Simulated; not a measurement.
# MgO (Fm-3m): V_O, q = +1, part 2 of 2

Aim: the structure, spin and electronic states of V_O in MgO (Fm-3m) with charge +1. The model is a cell of 54 host atoms with 1 O taken out.

Plane-wave PAW DFT, r2SCAN; relaxation and single points of a defect supercell at fixed charge in a uniform background.

So far: The starting structure; Relaxation, r2SCAN.

## (3) Levels and charges at this geometry

Level of this step: plane-wave PAW DFT, r2SCAN; single point of a charged defect supercell on the structure relaxed with r2SCAN; PAW set soft_1.

The relaxed structure is kept and the sampling changed to a 2×2×2 shifted mesh. This run also reports how far each state near the gap is spread, and the spin density at the nuclei.

The sampling is now a 2×2×2 shifted mesh.

File qp1_M1.point/input.yaml:

```yaml
crystal:
  checkpoint: "../qp1_M1.relax.run"
  host: checkpoint
total_charge: 1
basis:
  ecutwfc: 500
  xc_grid: 2
hamiltonian:
  xc: r2scan
  pseudopotentials: { kind: paw, paw: { folder: soft_1 } }
kpoints:
  mp_grid: { grid: [2, 2, 2], shift: [0.5, 0.5, 0.5] }
magnetization:
  spin_polarized: true
  initial_magnetization: 1
  spin_locking: { lock_magnetization: hard }
scf:
  occupations: { method: fermi_dirac, width: 0.01 }
  max_iter: 60
output:
  forces: true
  eigenvalues: true
  charged_corrections:
    epsilon: 3.24
    static_epsilon: 10.37
    defect_position: [0.5, 0.5, 0.5]
  eigenstates: { localisation: true }
  populations: true
  efg: {}
  band_densities: [{ bands: [v1, v1] }, { bands: [c1, c1] }]
  write_density: true
  write_potential: true
  volumetric_format: npy
  elf: true
checkpoint:
  read: "../qp1_M1.relax.run"
  write: "../qp1_M1.point.run"
  compress: false
  write_wavefunctions: false
  write_every: 100000
```

On the command line:

```
> dft run input.yaml --threads 4 --pin off --max-ram 7536MiB --backend cpu --events-out ev --progress --plain --runs-dir out
```

Numbers of over 12 decimals in the logs are rounded to 6 here.

What it wrote:

```text
[...]
crystal.checkpoint: the structure is that of <dir>, a `relax` run, at its step 4: its result, under r2scan at a charge of 1 e; 53 atoms read, 0 with a starting moment; crystal.structure_sha256 for this input is
[...]
Crystal: 53 atoms, lattice volume = 525.742 Å³
Basis set: ecut = 500 eV, 13371 PW (Γ), exchange–correlation on 144×144×144 points (8 copies of the dense FFT grid, shifted against one another)
Bands: 266, of which v1, the nominal top of the filled ones, is band 213 counted from 1 (212 counted from 0)
Symmetry: 1 space group operations
[...]
k-points: 4 of 8 (time reversal used)
[...]
Stability of the state it starts from, as read at its close in the collinear treatment: not read, because the mixer in use, unlike msr1, does not test its closes by its own steps (another_mixer); its run was given moments
Starting moments: Σ|m| = 1 μB on 53 of 53 sites; this step starts from the density that it was given
[...]
SCF iter   9: F=-66891.239264 eV  HF=-66891.239264 eV  |F-HF|=2.26e-9  |Δ(HF+E_count)|=  1.60e-10  Δρ=1.41e-6 (↑1.41e-6 ↓1.41e-6)  dr2=2.76e-8  dr2_τ=5.78e-10  dr2_m=1.10e-10  M=1.000 μB ∫|m|=1.081 μB  ethr=1.68e-11  ⟨swp⟩=7.5  Hψ=10769  notcnv=0
SCF 1 converged in 9 iterations: F = -66891.239264 eV  dr2 = 2.76e-8
[...]
this state was not tested for a lower state beside it, because the mixer in use, unlike msr1, does not test its closes by its own steps (another_mixer; see scf.mixing.algorithm and scf.lower_state_search)
SCF converged after 9 iterations
Magnetization: 1.0000 μB (213.0000 up, 212.0000 down)
Absolute magnetization: 1.0743 μB (∫|ρ↑−ρ↓|, with the PAW one-centre terms)
[...]
Per-site moments (μB) at R_I (Å): [(5.626585266989189e-6, 0.875426), (0.000924053, 0.879469), (0.000436145, 0.879482), [... 50 left out ...]
Free energy (F): -66891.239264 eV
[...]
Internal energy: -66891.239264 eV  (E = F + TS)
E sigma→0 (E₀):  -66891.239264 eV
Fermi energy:    9.926136 (↑ 11.081327, ↓ 8.802518) eV
[...]
--- Forces (eV/Å), atoms counted from 1 ---
  atom   1  Mg    -0.00022201    -0.00046592    -0.00030285
  atom   2  O      0.00008328    -0.00040039    -0.00000040
  [... 25 atoms left out ...]
  atom  28  Mg     0.00387638     0.00344169     0.04422954
  atom  29  O      0.01083590     0.01044951    -0.00453594
  [... 2 atoms left out ...]
  atom  32  Mg     0.00292163     0.04261849     0.00461745
  atom  33  O      0.01027654    -0.00531814     0.01076174
  atom  34  Mg    -0.04344389    -0.00379499    -0.00395350
  [... 4 atoms left out ...]
  atom  39  O     -0.00735998     0.00678960    -0.00001384
  [... 4 atoms left out ...]
  atom  44  Mg     0.04450287     0.00414909     0.00447316
  atom  45  O     -0.00464518     0.01126628     0.01052428
  atom  46  Mg    -0.00415348    -0.04463633    -0.00417606
  [... 3 atoms left out ...]
  atom  50  Mg    -0.00488451    -0.00293829    -0.04475362
  [... 3 atoms left out ...]
  max |Σ_I F_I| component: 1.27e-2 eV/Å
--- PAW observables at the nuclei: V_zz in 10²¹ V/m², potentials from the cell's mean, atoms counted from 1 ---
  [... 54 lines on atoms farther from the defect left out ...]
  atom  28  Mg V_zz =    +0.925185   η = 0.0002   by run symmetry: allowed
            electrostatic potential = -1104.574016 V   contact ρ = 7811.664904 e/Å³   contact ρ_s (e/Å³): all electrons +0.261580, valence +0.257745
  atom  29  O  V_zz =    +0.922002   η = 0.7545   by run symmetry: allowed
[...]
atom  32  Mg V_zz =    +0.926568   η = 0.0005   by run symmetry: allowed
[...]
atom  33  O  V_zz =    +0.920845   η = 0.7554   by run symmetry: allowed
[...]
atom  34  Mg V_zz =    +0.927098   η = 0.0008   by run symmetry: allowed
[...]
atom  39  O  V_zz =    +0.906934   η = 0.7806   by run symmetry: allowed
[...]
atom  44  Mg V_zz =    +0.926716   η = 0.0032   by run symmetry: allowed
[...]
atom  45  O  V_zz =    +0.921961   η = 0.7554   by run symmetry: allowed
[...]
atom  46  Mg V_zz =    +0.927849   η = 0.0010   by run symmetry: allowed
[...]
atom  50  Mg V_zz =    +0.927430   η = 0.0024   by run symmetry: allowed
[...]
--- Charged-cell corrections in eV (Makov–Payne, q = +1.000 e, ε = 3.240 of the electrons, 10.370 with the ions) ---
[...]
E_corr1          = +0.795229  (monopole, q²α_M/2εL)
  F Makov-Payne    = n/a  (the rows are of the electrons' constant alone; dft place-levels tells what screens the charge)
[...]
--- Band table (eV; the first three rows and the last of 8) ---
[...]
[... further k-points left out ...]
--- Löwdin populations: 53 sites ---
  site symbol       q [e]    m [muB]
     0     Mg      8.4323     0.0000
     1      O      7.4104     0.0009
  [... 25 atoms left out ...]
    27     Mg      8.5112     0.0725
    28      O      7.4068     0.0199
  [... 2 atoms left out ...]
    31     Mg      8.5112     0.0726
    32      O      7.4068     0.0199
    33     Mg      8.5111     0.0725
  [... 4 atoms left out ...]
    38      O      7.4068     0.0201
  [... 4 atoms left out ...]
    43     Mg      8.5111     0.0725
    44      O      7.4068     0.0199
    45     Mg      8.5111     0.0725
  [... 3 atoms left out ...]
    49     Mg      8.5111     0.0725
  [... 3 atoms left out ...]
  spilling = 0.009430 (of n_electrons = 425.000000)
--- Band densities, each state counted as filled ---
  window                                       electrons  max residual (eV)  cut levels
  bands: [v1, v1]                    1.000000 + 1.000000             2.6e-4           0
  bands: [c1, c1]                    1.000000 + 1.000000             2.0e-4           0
```

Elapsed: 2.9 min, on 4 threads of Arm Neoverse V1, shared host; peak memory 3.9 GiB.

Under r2SCAN at a 2×2×2 shifted mesh the largest force component on this structure is 0.04 eV/Å.

States next to the filling edge at the first k-point, on the run's own zero (eigenstates.tsv). The participation number counts the atoms that a state is spread over, of 53; bands count from 0.

```
spin  band  energy (eV)  occupation  participation  largest share on  share
down   206        6.533        1.00           22.2                O8   0.08
down   207        6.541        1.00           26.7               O53   0.07
down   208        6.676        1.00           26.1               O53   0.06
down   209        6.676        1.00           26.1               O53   0.06
down   210        6.926        1.00           27.4               O20   0.05
down   211        6.926        1.00           27.4                O8   0.05
down   212       10.672        0.00           14.0              Mg28   0.10
down   213       13.170        0.00           50.8              Mg28   0.03
down   214       14.381        0.00           37.4              Mg28   0.05
down   215       14.742        0.00           20.0              Mg28   0.10
down   216       14.742        0.00           20.0              Mg34   0.10
  up   207        6.521        1.00           22.5                O8   0.08
  up   208        6.661        1.00           26.1               O53   0.06
  up   209        6.661        1.00           26.1               O53   0.06
  up   210        6.913        1.00           27.0               O20   0.05
  up   211        6.913        1.00           27.0                O8   0.05
  up   212        8.930        1.00           13.0              Mg28   0.11
  up   213       12.982        0.00           51.5              Mg28   0.02
  up   214       14.054        0.00           25.7              Mg28   0.07
  up   215       14.250        0.00           15.0              Mg32   0.12
  up   216       14.250        0.00           15.0              Mg34   0.13
  up   217       15.125        0.00           50.0              Mg28   0.03
```

Under r2SCAN at the first k-point of a 2×2×2 shifted mesh, the highest filled state is spin up, spread over 13 of 53 atoms, and the lowest empty one, 1.74 eV above it, is spin down, spread over 14 of 53 atoms.

Valence electrons by atom (Löwdin), nearest atoms first, with the excess over far atoms of the same element, which can also hold differences between inequivalent host sites (the log counts sites from 0):

```
atom  distance from the centre (Å)  electrons  excess
Mg46                          2.25      8.511   0.071
Mg50                          2.25      8.511   0.071
Mg34                          2.25      8.511   0.071
Mg44                          2.25      8.511   0.071
Mg28                          2.25      8.511   0.071
Mg32                          2.25      8.511   0.071
 O45                          2.99      7.407  -0.008
 O29                          2.99      7.407  -0.008
```

The atoms' spheres hold 0.29 of the 1 μB, none over 0.02 μB.

Isotropic hyperfine couplings from the contact spin densities (Fermi contact term with core polarisation, no dipolar part), the largest:

```
atom  isotope  distance from the centre (Å)  contact spin density (e/Å³)  A (MHz)
 O10      17O                          3.00                        0.169    -15.2
 O26      17O                          3.00                        0.169    -15.2
 O22      17O                          3.00                        0.169    -15.2
 O29      17O                          2.99                        0.169    -15.2
 O33      17O                          2.99                        0.169    -15.2
 O45      17O                          2.99                        0.169    -15.2
 O12      17O                          3.00                        0.167    -15.0
 O16      17O                          3.00                        0.167    -15.0
 O31      17O                          3.00                        0.167    -15.0
 O24      17O                          3.00                        0.167    -15.0
```

Spin density in the ac plane at fractional y = 0.500, through the centre, with atoms of O within 0.45 Å of it.

Ten even steps from '0' (-0.001 e/Å³) to '9' (0.091 e/Å³), each cell a mean:
```
0000000000000000000000000
0000000000000000000000000
0012000000002100000000000
0002320000013100000000000
0000461000016300000000000
0000121000001200000000000
0000000000100000000000000
0000000012221000000000000
0000000124554210000000000
0000000135677531000000000
0000110025789863100210000
0012450014799975200363100
0001141003589986310042100
0000000001357886420000000
0000000000134665320000000
0000000000002333210000000
0000000000000011100000000
0000000000000000000000000
0000000000025200000341000
0000000000004400000252000
0000000000002100000002200
0000000000001100000000100
0000000000000000000000000
0000000000000000000000000
```
Columns run along a (9.1 Å), rows up along c (9.1 Å). Atoms in or near the plane, at fractional coordinates: O at (0.17, 0.17), O at (0.17, 0.50), O at (0.17, 0.83), O at (0.50, 0.17), O at (0.50, 0.83), O at (0.83, 0.17), O at (0.83, 0.50), O at (0.83, 0.83).

Electrostatic potential energy in the ac plane at fractional y = 0.500, through the centre, with atoms of O within 0.45 Å of it. With pseudopotentials it is smooth inside the atoms' cores, unlike the true potential.

Values in eV, 13 rows by 16 columns, each cell a mean:
```
 10  10   9  10   9  10  10   8  10   9   9  11   8   9  10   9
 10  -3 -24  -7  10  10   6 -22 -15   8  10  10 -15 -22   2  10
 10   7 -17 -24   4  10  10 -10 -26  -4  10  10   1 -23 -16  10
  9   9  10   6  10  10   9  10   7   9  10   9  10   9   7  11
 10  10  10  10  10  10  10  10  10  10  10  10  10  10  10   9
 10   1 -13   2  10  10  11  11  11  10  10  10  -9  -9   8   9
 10   3 -25 -24   6  10  11  11  12  11  10  10  -9 -29 -13  11
  9  10   5  -3   8  10   9  10  11  11  10   9  10   0   0  11
 10  10  10  10  10  10  10  10  10  10  10  10  10  10  10  10
 10   5   0   9   9  10   9  -3   6  10  10  10   0   2  10   9
 10  -2 -28 -17   9  10   7 -24 -26   3  10  10 -15 -28  -6  11
 10  10  -5 -15   6  10  10   3 -14  -1  10  10   7 -11  -9  10
 10   9  10  10  10  10   9  10  10  10  10   9  10  10  10  10
```
Columns run along a (9.1 Å; values clipped at the 3rd and 97th percentile), rows up along c (9.1 Å). Atoms in or near the plane, at fractional coordinates: O at (0.17, 0.17), O at (0.17, 0.50), O at (0.17, 0.83), O at (0.50, 0.17), O at (0.50, 0.83), O at (0.83, 0.17), O at (0.83, 0.50), O at (0.83, 0.83).

Valence density in the ac plane at fractional y = 0.500, through the centre, with atoms of O within 0.45 Å of it. It is the smooth field of the valence electrons, not physical close to the nuclei.

Ten even steps from '0' (0.1 e/Å³) to '9' (7.6 e/Å³), each cell a mean:
```
0000000000000000000000000
0001000000010000000110000
0024410000144200000353100
0026951000159610000388300
0003762000027730000157410
0000231000001320000012210
0000000000000000000000000
0000000000000000000000000
0000000000000000000000000
0011000000000000000110000
0024410000000000001353000
0016951000000000000398300
0003762000000000000157410
0000221000000000000012210
0000000000000000000000000
0000000000000000000000000
0000000000000000000000000
0011000000011000000110000
0024410000145200000353100
0027951000149720000398300
0003761000026730000157410
0000221000001210000012200
0000000000000000000000000
0000000000000000000000000
```
Columns run along a (9.1 Å), rows up along c (9.1 Å). Atoms in or near the plane, at fractional coordinates: O at (0.17, 0.17), O at (0.17, 0.50), O at (0.17, 0.83), O at (0.50, 0.17), O at (0.50, 0.83), O at (0.83, 0.17), O at (0.83, 0.50), O at (0.83, 0.83).

From the caveats of place-levels on the r2SCAN run of this state at a 2×2×2 shifted mesh, each cut to its opening words:

- charge +1 (1 μB): its alignment with the host at atomic sites is doubtful: the cell is too small to show whether the defect's potential has decayed: take a larger one
- charge +1 (1 μB): flagged: stability check not made

## (4) Outcome

```yaml
charge: +1
total_moment: 1.00 μB, locked in the input
energy_gained_in_the_first_finished_relaxation_of_this_state_as_set_up: 1.32 eV, from the randomly displaced start
largest_displacement_from_the_ideal_sites: 0.11 Å
atoms_nearest_to_the_centre: Mg 2.25, Mg 2.25, Mg 2.25, Mg 2.25, Mg 2.25, Mg 2.25 Å
correction_by_place_levels_image_charge_and_alignment_r2scan: 0.09 eV
highest_filled_state_at_the_first_k_point: spin up, spread over 13 of 53 atoms
lowest_empty_state_at_the_first_k_point: 1.74 eV above it, spin down, spread over 14 of 53 atoms
largest_contact_hyperfine_coupling: -15.2 MHz (17O, O10)
```

In words: At charge +1 the cell relaxes by 1.32 eV from its start (a figure that depends in part on that start) in its first finished relaxation; after the last one (r2SCAN) atoms stand up to 0.11 Å from the ideal sites; at the first k-point the highest filled state is spread over 13 of 53 atoms and the lowest empty one lies 1.74 eV above it. place-levels (r2SCAN) holds charge +1 at 1 μB, and puts (+2/+1) at 1.72 eV and (+1/0) at 3.05 eV above the valence top, with a gap of 5.23 eV. The energy fell by 1.316 eV from the randomly displaced start; against the sites as typed, Mg50 ends farthest off, by 0.11 Å, once the mean shift is taken out. Against a neutral run at the same places, place-levels reads the difference in charge as narrow (0.71 Å where it is widest against the cell, wide from 1.28 Å); the carrier so read can be that of either run. What this leaves open: r2SCAN makes the gap too small and tends to spread out bound carriers.

[Logs are printed without paths, hosts, clocks, repeated set-up lines and the standing remarks that a program may print on its own settings, such as how far it seeks lower states.]

[Hosts, paths, dates, database ids (printed as entryN), source tags and the programs' standing remarks are cut or masked in the printed files.]

[A defect's name tells the site on which it was built; relaxed atoms can leave that site.]

[For some hosts the program warned that the k-mesh of the response run may be too coarse for force constants and the static dielectric constant; such warnings are not shown here.]
